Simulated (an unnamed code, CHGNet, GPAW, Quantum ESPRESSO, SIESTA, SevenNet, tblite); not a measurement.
# Running void in P4S5 (90 atoms) with SIESTA

Aim: run void in P4S5 (90 atoms) in SIESTA and see how near its forces come to a plane-wave reference.

Program: SIESTA 5.4.2. Level of theory: the method is named at each step. Results are calculated unless marked as measured.

## 1. Starting point

The cell holds 90 atoms: 40 P and 50 S. Its edges and angles: a = 19.167 Å, b = 10.966 Å, c = 13.226 Å, α = 90.0°, β = 115.6°, γ = 90.0°. It derives from P4S5 (P2_1/m (measured, COD)), repeated 3×1×2. P2_1/m (COD entry) P4S5 (cell 6.389, 10.97, 6.613, 90, 115.7, 90), 3 x 1 x 2 conventional cells, the 8 P, 10 S nearest the centre removed; not relaxed, displaced by a Gaussian of 0.02 Å. Then every atom was moved at random, 0.02 Å r.m.s. a Cartesian component. Nearest the centre at fractional (0.533, 0.525, 0.521): P50 at 4.50 Å, P51 at 4.58 Å, S53 at 4.81 Å, S43 at 4.87 Å, S54 at 4.93 Å, S10 at 4.98 Å, P81 at 5.01 Å, S57 at 5.08 Å.

The yardstick, on the same geometry:

- method: Kohn-Sham DFT, PBE, SSSP efficiency 1.3.0 pseudopotentials, plane waves (Quantum ESPRESSO 7.5); sssp-pbe-1.3.0-efficiency, cutoffs 45/360 Ry, Γ point
- r.m.s. force component: 0.614 eV/Å
- longest force: 2.958 eV/Å
- pressure: 1.13 GPa
- time: 11 min on 4 MPI ranks of Intel Xeon 6975P-C (Granite Rapids), shared host
- CPU time: 45 min

## 2. PBE, DZP, shift 0.01 Ry, mesh 300 Ry

Method: Kohn-Sham DFT, PBE, PseudoDojo 0.4.1 norm-conserving pseudopotentials (converted to PSML), numerical atomic orbitals (DZP), diagonalisation.

The .psml files are PseudoDojo norm-conserving potentials that we converted to this format, checked against plane waves on the same files for H, C, O, Si, Ge and Ca alone.

The input, input.fdf:

```
SystemLabel cell
NumberOfAtoms 90
NumberOfSpecies 2
%block ChemicalSpeciesLabel
  1 15 P
  2 16 S
%endblock ChemicalSpeciesLabel
LatticeConstant 1.0 Ang
%block LatticeVectors
  19.16700 0.00000 0.00000
  0.00000 10.96600 0.00000
  -5.72517 0.00000 11.92265
%endblock LatticeVectors
PAO.BasisSize DZP
PAO.EnergyShift 0.01 Ry
XC.Functional GGA
XC.Authors PBE
MeshCutoff 300 Ry
%block kgrid_Monkhorst_Pack
  1 0 0 0.0
  0 1 0 0.0
  0 0 1 0.0
%endblock kgrid_Monkhorst_Pack
SolutionMethod diagon
OccupationFunction FD
ElectronicTemperature 580 K
SCF.Mixer.Method Pulay
SCF.Mixer.Weight 0.05
SCF.Mixer.History 8
SCF.Mix Hamiltonian
MaxSCFIterations 300
SCF.DM.Tolerance 1e-04
SCF.H.Tolerance 1.0e-3 eV
WriteForces T
Write.HirshfeldPop T
Write.VoronoiPop T
Write.DM F
Write.H F
XML.Write F
AtomicCoordinatesFormat Fractional
%block AtomicCoordinatesAndAtomicSpecies
  0.14067 0.14694 0.42753 1
  0.19408 0.64858 0.06998 1
  0.19121 0.85576 0.07239 1
  0.14098 0.35497 0.43003 1
  0.28875 0.24802 0.38909 1
  0.03930 0.75349 0.11373 1
  0.09536 0.24854 0.16871 1
  0.23841 0.74857 0.33273 1
  0.07464 0.10632 0.25954 2
  0.26070 0.60473 0.24569 2
  0.25944 0.89994 0.24164 2
  0.07722 0.39214 0.25557 2
  0.25454 0.10527 0.45706 2
  0.07998 0.60394 0.04172 2
  0.07667 0.89319 0.04077 2
  0.25656 0.39347 0.45738 2
  0.21361 0.25329 0.21536 2
  0.11435 0.74503 0.28533 2
  0.13972 0.14741 0.93048 1
  0.19292 0.64611 0.56987 1
  0.19255 0.85119 0.57212 1
  0.14054 0.35184 0.93233 1
  0.28492 0.24558 0.88189 1
  0.04181 0.74995 0.61087 1
  0.09614 0.25511 0.67083 1
  0.23922 0.75230 0.83070 1
  0.07316 0.10598 0.75989 2
  0.25795 0.60130 0.73897 2
  0.25723 0.89434 0.74221 2
  0.07616 0.39623 0.76104 2
  0.25702 0.10504 0.95918 2
  0.07497 0.60484 0.54003 2
  0.07771 0.89442 0.54147 2
  0.25594 0.39376 0.96119 2
  0.21771 0.25026 0.71268 2
  0.12157 0.74882 0.79488 2
  0.52822 0.64829 0.06760 1
  0.52822 0.85228 0.07626 1
  0.37568 0.74929 0.11548 1
  0.42867 0.25367 0.17134 1
  0.40792 0.10458 0.25400 2
  0.59360 0.88668 0.24287 2
  0.58900 0.10541 0.45986 2
  0.41371 0.60477 0.03886 2
  0.41026 0.89373 0.04016 2
  0.54774 0.25243 0.21156 2
  0.47622 0.14432 0.93096 1
  0.47478 0.35767 0.93391 1
  0.62291 0.25024 0.88614 1
  0.42890 0.25161 0.67015 1
  0.57320 0.74749 0.83452 1
  0.40752 0.10505 0.75420 2
  0.59189 0.89193 0.74110 2
  0.40828 0.39789 0.76168 2
  0.58720 0.10540 0.95717 2
  0.58989 0.39857 0.95886 2
[... 30 atom lines left out ...]
  0.74275 0.89470 0.53850 2
  0.92458 0.39229 0.96369 2
  0.88061 0.25117 0.70646 2
  0.78634 0.75467 0.79131 2
%endblock AtomicCoordinatesAndAtomicSpecies
```

Launch:

```bash
$ OMP_NUM_THREADS=1 mpirun -np 2 siesta < input.fdf > output.txt
```

Log:

```text
Version         : 5.4.2
reinit: System Name:
reinit: System Label: cell
initatom: Reading input for the pseudopotentials and atomic orbitals ----------
Species number:   1 Atomic number:   15 Label: P
Species number:   2 Atomic number:   16 Label: S
Ground state valence configuration (from tables):   3s02  3p03  3d00  4f00
Ground state valence configuration (from tables):   3s02  3p04  3d00  4f00
---- Processing specs for species: P
GGA--PBE XC_GGA_X_PBE--XC_GGA_C_PBE pb
---- Processing specs for species: S
GGA--PBE XC_GGA_X_PBE--XC_GGA_C_PBE pb
P pseudopotential only contains V_ls up to l=2 -- lmxkb reset.
S pseudopotential only contains V_ls up to l=2 -- lmxkb reset.
Using PAO.SplitTailNorm
%block ChemicalSpeciesLabel
    1   15 P                       # Species index, atomic number, species label
    2   16 S                       # Species index, atomic number, species label
%endblock ChemicalSpeciesLabel
%block PAO.Basis                 # Define Basis set
P                     2                    # Species label, number of l-shells
 n=3   0   2                         # n, l, Nzeta
   4.859      3.414
   1.000      1.000
 n=3   1   2 P   1                   # n, l, Nzeta, Polarization, NzetaPol
   6.081      4.321
   1.000      1.000
S                     2                    # Species label, number of l-shells
 n=3   0   2                         # n, l, Nzeta
   4.449      3.085
   1.000      1.000
 n=3   1   2 P   1                   # n, l, Nzeta, Polarization, NzetaPol
   5.501      3.851
   1.000      1.000
%endblock PAO.Basis
coor:   Atomic-coordinates input format  =     Fractional
siesta: System type = bulk
initatomlists: Number of atoms, orbitals, and projectors:     90  1170  1620
siesta: ******************** Simulation parameters ****************************
Total number of electrons:   500.000000
Total ionic charge:   500.000000
 Kpoints in:            1 . Kpoints trimmed:            1
siesta: k-grid: Number of k-points = 1
siesta: k-points from Monkhorst-Pack grid
siesta: k-cutoff (effective) =     5.483 Ang
siesta: k-point supercell and displacements
siesta: k-grid:     1     0     0      0.000
siesta: k-grid:     0     1     0      0.000
siesta: k-grid:     0     0     1      0.000
                     ====================================
                        Single-point calculation
                     ====================================
outcell: Unit cell vectors (Ang):
       19.167000    0.000000    0.000000
        0.000000   10.966000    0.000000
       -5.725170    0.000000   11.922650
outcell: Cell vector modules (Ang)   :   19.167000   10.966000   13.226003
outcell: Cell angles (23,13,12) (deg):     90.0000    115.6500     90.0000
outcell: Cell volume (Ang**3)        :   2505.9660
Gamma-point calculation with multiply-connected orbital pairs
Folding of H and S implicitly performed
Gamma-point calculation with multiply-connected orbital pairs
Folding of H and S implicitly performed
new_DM -- step:     1
Initializing Density Matrix...
Attempting to read DM from file... Failed...
DM filled with atomic data:
InitMesh: MESH = 192 x 120 x 128 = 2949120
InitMesh: Mesh cutoff (required, used) =   300.000   318.549 Ry
stepf: Fermi-Dirac step function
        iscf     Eharris(eV)        E_KS(eV)     FreeEng(eV)     dDmax    Ef(eV) dHmax(eV)
   scf:    1   -22381.384646   -22472.088090   -22472.251516  0.885837 -4.535356 22.841765
   scf:    2   -22506.830915   -22504.480081   -22504.693676  1.022875 -4.420957  5.394530
   scf:    3   -22511.764425   -22509.554815   -22509.798309  0.195864 -4.451830  3.759645
   scf:    4   -22513.459781   -22512.431827   -22512.715296  0.236876 -4.445060  2.176416
   scf:    5   -22513.662532   -22513.452843   -22513.731070  0.125518 -4.469677  1.567571
   scf:    6   -22510.866373   -22513.201351   -22513.491143  0.238458 -4.454183  5.064576
[...]
scf:   24   -22515.374664   -22515.374652   -22515.685275  0.000103 -4.604084  0.001540
   scf:   25   -22515.374658   -22515.374655   -22515.685279  0.000102 -4.603841  0.001665
   scf:   26   -22515.374641   -22515.374648   -22515.685280  0.000094 -4.603790  0.000700
SCF Convergence by DM+H criterion
max |DM_out - DM_in|         :     0.0000935295
max |H_out - H_in|      (eV) :     0.0007003232
SCF cycle converged after 26 iterations
Using DM_out to compute the final energy and forces
siesta: E_KS(eV) =           -22515.3746
siesta: E_KS - E_eggbox =    -22515.3746
siesta: Atomic forces (eV/Ang):
     1   -0.841948   -0.273059    0.742520
     2    0.129811   -0.426309    0.196593
     3    0.796388    0.386447   -0.281656
     4   -0.302851    0.303550   -0.059119
     5    1.731470    0.081008   -0.560514
     6   -0.029143   -0.805340   -0.278224
[...]
88   -0.609925    0.547607   -0.232858
    89    0.382105    0.105968    0.369620
    90    1.287537   -0.044145    0.139955
----------------------------------------
   Tot   -0.002552   -0.005468   -0.000917
----------------------------------------
   Max    1.976657
   Res    0.652846    sqrt( Sum f_i^2 / 3N )
----------------------------------------
   Max    1.976657    constrained
Stress tensor Voigt[x,y,z,yz,xz,xy] (kbar):       -4.07      -10.59       -1.94       -1.56        2.28        1.26
(Free)E + p*V (eV/cell)   -22507.0294
Target enthalpy (eV/cell)   -22515.6853
siesta: Program's energy decomposition (eV):
siesta: Ebs     =     -5408.329462
siesta: Eions   =     41484.500256
siesta: Ena     =     13987.388545
siesta: Ekin    =      8016.318231
siesta: Enl     =      3193.460343
siesta: DEna    =       280.545654
siesta: DUscf   =        12.729229
siesta: Ex      =     -5900.182050
siesta: Ec      =      -621.134345
siesta: Exc     =     -6521.316395
siesta: Eharris =    -22515.374641
siesta: Etot    =    -22515.374648
siesta: FreeEng =    -22515.685280
siesta: Final energy (eV):
siesta:  Band Struct. =   -5408.329462
siesta:       Kinetic =    8016.318231
siesta:       Hartree =    9749.227039
siesta:         Exch. =   -5900.182050
siesta:         Corr. =    -621.134345
siesta:   Exch.-corr. =   -6521.316395
siesta:  Ion-electron =  -26411.013116
siesta:       Ion-ion =   -7348.590408
siesta:         Total =  -22515.374648
siesta:         Fermi =      -4.603790
siesta: Stress tensor (static) (eV/Ang**3):
siesta:    -0.002542    0.000789    0.001423
siesta:     0.000790   -0.006612   -0.000973
siesta:     0.001423   -0.000973   -0.001208
siesta: Cell volume =       2505.966029 Ang**3
siesta: Pressure (static):
siesta:                Solid            Molecule  Units
siesta:           0.00003762         -0.00007161  Ry/Bohr**3
siesta:           0.00345411         -0.00657451  eV/Ang**3
siesta:           5.53410187        -10.53353190  kBar
    Orbital volume contribution        =          40.890586 eV
    (Free)E + p_basis*V_orbitals       =      -22474.794694 eV
    (Free)Eharris+ p_basis*V_orbitals  =      -22474.794687 eV
Hirshfeld Atomic Populations:
Atom #   charge [q] valence [e]  Species
     1     0.040265    4.959735  P
     2     0.055582    4.944418  P
     3     0.045455    4.954545  P
     4     0.056509    4.943491  P
     5     0.083592    4.916408  P
     6     0.104504    4.895496  P
[...]
9    -0.047800    6.047800  S
    10    -0.052575    6.052575  S
    11    -0.043613    6.043613  S
    12    -0.059699    6.059699  S
    13    -0.040546    6.040546  S
    14    -0.074004    6.074004  S
[...]
--------------------
 Total    -0.000005
Voronoi Atomic Populations:
Atom #   charge [q] valence [e]  Species
[...]
80     0.094217    4.905783  P
    81     0.093712    4.906288  P
    82     0.130509    4.869491  P
[...]
88    -0.019477    6.019477  S
    89    -0.055682    6.055682  S
    90    -0.142632    6.142632  S
--------------------
 Total    -0.000004
```

Banners, paths, timers and routine set-up lines are dropped from the logs unmarked, and long logs keep their key lines alone; longer cuts are marked.

Numbers from this run, and their distance from the reference:

```
r.m.s. force component                  : 0.6529 eV/Å
r.m.s. difference of force components   : 203.6 meV/Å
longest difference of force vectors     : 520.4 meV/Å
force difference over r.m.s. force      : 33.17 %
slope of forces against the reference's : 1.01
correlation of force components         : 0.9502
pressure                                : 0.5534 GPa
pressure difference                     : -0.5763 GPa
```

This run lies far from the reference in forces at the same functional.

Length of the force difference by element (eV/Å):

| element | atoms | mean | most |
| --- | --- | --- | --- |
| P | 40 | 0.36 | 0.52 |
| S | 50 | 0.34 | 0.46 |

A closer look about S55, picked at random: 11 atoms, nearest first, numbered in the order of the input, with positions taken from that point.

| atom | x | y | z | distance (Å) | bonds | Hirshfeld charge (e) | Fx | Fy | Fz (eV/Å) |
| --- | --- | --- | --- | --- | --- | --- | --- | --- | --- |
| S55 | 0.00 | 0.00 | 0.00 | 0.00 | 2 | -0.01 | 1.02 | -0.38 | 0.17 |
| P47 | -1.98 | 0.43 | -0.31 | 2.05 | 3 | 0.06 | -1.48 | 0.17 | 0.05 |
| P49 | 1.09 | 1.59 | -0.85 | 2.10 | 2 | 0.05 | -0.26 | 0.32 | -0.67 |
| S56 | 0.04 | 3.21 | 0.02 | 3.22 | 2 | -0.03 | 0.25 | -0.07 | -0.06 |
| S52 | -2.28 | 0.00 | -2.42 | 3.33 | 2 | -0.03 | 0.15 | -0.07 | 0.02 |
| P48 | -2.02 | 2.77 | -0.28 | 3.44 | 3 | 0.06 | -0.31 | -0.32 | 0.31 |
| S72 | 2.51 | -2.30 | 0.99 | 3.55 | 2 | -0.05 | 0.07 | 0.28 | -0.07 |
| P38 | -1.81 | -2.78 | 1.42 | 3.61 | 3 | 0.06 | 0.52 | 0.12 | 0.56 |
| P64 | 2.13 | 1.58 | 2.54 | 3.68 | 3 | 0.08 | 0.21 | -0.50 | -0.91 |
| S53 | 1.33 | -2.34 | -2.58 | 3.73 | 1 | -0.13 | -0.86 | -1.64 | 1.02 |
| S66 | 1.16 | 0.01 | 3.60 | 3.78 | 2 | -0.03 | -0.22 | -0.54 | -0.47 |

Forces lie 33 % from the reference's.

## 3. PBE, DZP, shift 0.04 Ry, mesh 300 Ry

Method: Kohn-Sham DFT, PBE, PseudoDojo 0.4.1 norm-conserving pseudopotentials (converted to PSML), numerical atomic orbitals (DZP), diagonalisation.

input.fdf, as its differences from that of step 2:

```diff
@@ -14,3 +14,3 @@
 PAO.BasisSize DZP
-PAO.EnergyShift 0.01 Ry
+PAO.EnergyShift 0.04 Ry
 XC.Functional GGA
```

Log:

```text
Version         : 5.4.2
reinit: System Name:
reinit: System Label: cell
initatom: Reading input for the pseudopotentials and atomic orbitals ----------
Species number:   1 Atomic number:   15 Label: P
Species number:   2 Atomic number:   16 Label: S
Ground state valence configuration (from tables):   3s02  3p03  3d00  4f00
Ground state valence configuration (from tables):   3s02  3p04  3d00  4f00
---- Processing specs for species: P
GGA--PBE XC_GGA_X_PBE--XC_GGA_C_PBE pb
---- Processing specs for species: S
GGA--PBE XC_GGA_X_PBE--XC_GGA_C_PBE pb
[... lines left out ...]
stepf: Fermi-Dirac step function
        iscf     Eharris(eV)        E_KS(eV)     FreeEng(eV)     dDmax    Ef(eV) dHmax(eV)
[... lines left out ...]
SCF Convergence by DM+H criterion
[... lines left out ...]
SCF cycle converged after 28 iterations
[... lines left out ...]
   Max    2.533863
[... lines left out ...]
   Max    2.533863    constrained
Stress tensor Voigt[x,y,z,yz,xz,xy] (kbar):       79.27       62.28       81.80       -1.57        2.56        1.98
[... lines left out ...]
siesta: FreeEng =    -22396.649099
[... lines left out ...]
siesta:       Ion-ion =   -7812.127052
siesta:         Total =  -22396.312267
siesta:         Fermi =      -2.816085
siesta: Stress tensor (static) (eV/Ang**3):
siesta:     0.049477    0.001234    0.001599
siesta:     0.001234    0.038873   -0.000982
siesta:     0.001599   -0.000982    0.051054
siesta: Cell volume =       2505.966029 Ang**3
siesta: Pressure (static):
siesta:                Solid            Molecule  Units
siesta:          -0.00050610         -0.00068242  Ry/Bohr**3
siesta:          -0.04646798         -0.06265653  eV/Ang**3
siesta:         -74.44991935       -100.38682325  kBar
    Orbital volume contribution        =          23.745661 eV
    (Free)E + p_basis*V_orbitals       =      -22372.903438 eV
    (Free)Eharris+ p_basis*V_orbitals  =      -22372.903437 eV
Hirshfeld Atomic Populations:
Atom #   charge [q] valence [e]  Species
     1     0.020047    4.979953  P
     2     0.037215    4.962785  P
     3     0.027092    4.972908  P
[...]
9    -0.031779    6.031779  S
    10    -0.035144    6.035144  S
    11    -0.029611    6.029611  S
[...]
--------------------
 Total     0.000016
Voronoi Atomic Populations:
Atom #   charge [q] valence [e]  Species
[...]
81     0.078350    4.921650  P
    82     0.115774    4.884226  P
[...]
89    -0.044528    6.044528  S
    90    -0.121219    6.121219  S
--------------------
 Total     0.000016
```

Against the reference:

```
r.m.s. force component                  : 0.7226 eV/Å
r.m.s. difference of force components   : 238.9 meV/Å
longest difference of force vectors     : 1110 meV/Å
force difference over r.m.s. force      : 38.9 %
slope of forces against the reference's : 1.117
correlation of force components         : 0.949
pressure                                : -7.445 GPa
pressure difference                     : -8.575 GPa
```

This is a coarse setting, run to see what it loses.

Against the first run (33 %), the force difference from the reference is 39 %.

## 4. BLYP, PBE potentials, DZP, shift 0.01 Ry, mesh 300 Ry

Method: Kohn-Sham DFT, BLYP, PseudoDojo 0.4.1 norm-conserving pseudopotentials (converted to PSML), numerical atomic orbitals (DZP), diagonalisation.

input.fdf, as its differences from that of step 3:

```diff
@@ -14,5 +14,5 @@
 PAO.BasisSize DZP
-PAO.EnergyShift 0.04 Ry
+PAO.EnergyShift 0.01 Ry
 XC.Functional GGA
-XC.Authors PBE
+XC.Authors BLYP
 MeshCutoff 300 Ry
```

Log:

```text
Version         : 5.4.2
reinit: System Name:
reinit: System Label: cell
initatom: Reading input for the pseudopotentials and atomic orbitals ----------
Species number:   1 Atomic number:   15 Label: P
Species number:   2 Atomic number:   16 Label: S
Ground state valence configuration (from tables):   3s02  3p03  3d00  4f00
[... lines left out ...]
        iscf     Eharris(eV)        E_KS(eV)     FreeEng(eV)     dDmax    Ef(eV) dHmax(eV)
[... lines left out ...]
SCF Convergence by DM+H criterion
[... lines left out ...]
SCF cycle converged after 26 iterations
[... lines left out ...]
   Max    2.245611
[... lines left out ...]
   Max    2.245611    constrained
Stress tensor Voigt[x,y,z,yz,xz,xy] (kbar):      -35.43      -38.10      -31.89       -1.28        1.52        0.84
[... lines left out ...]
siesta: FreeEng =    -22406.271073
[... lines left out ...]
siesta:         Fermi =      -4.332798
[... lines left out ...]
siesta:           0.02193382          0.00419557  eV/Ang**3
siesta:          35.14185599          6.72203628  kBar
    Orbital volume contribution        =          41.710680 eV
    (Free)E + p_basis*V_orbitals       =      -22364.560393 eV
    (Free)Eharris+ p_basis*V_orbitals  =      -22364.560386 eV
Hirshfeld Atomic Populations:
Atom #   charge [q] valence [e]  Species
     1     0.048363    4.951637  P
     2     0.063426    4.936574  P
     3     0.053449    4.946551  P
[...]
9    -0.055746    6.055746  S
    10    -0.060415    6.060415  S
    11    -0.050795    6.050795  S
[...]
--------------------
 Total     0.000018
Voronoi Atomic Populations:
Atom #   charge [q] valence [e]  Species
[...]
81     0.099553    4.900447  P
    82     0.140414    4.859586  P
[...]
89    -0.061651    6.061651  S
    90    -0.150074    6.150074  S
--------------------
 Total     0.000019
```

Compared with the plane-wave run:

* r.m.s. force component: 0.7712 eV/Å
* r.m.s. difference of force components: 443.1 meV/Å
* longest difference of force vectors: 883.3 meV/Å
* force difference over r.m.s. force: 72.17 %
* slope of forces against the reference's: 1.028
* correlation of force components: 0.8187
* pressure: 3.514 GPa
* pressure difference: 2.385 GPa

Against the first run (33 %), the force difference from the reference is 72 %; the model has changed, so this is no error of the program alone.

(Continued in part 2 of 2.)

[Also dropped from logs without a mark: logging warnings of Python, and SIESTA's first energy breakdown and zero terms.]

[Logs are printed without paths, hosts, clocks, repeated set-up lines and the standing remarks that a program may print on its own settings, such as how far it seeks lower states.]

[Hosts, paths, dates, database ids (printed as entryN), source tags and the programs' standing remarks are cut or masked in the printed files.]
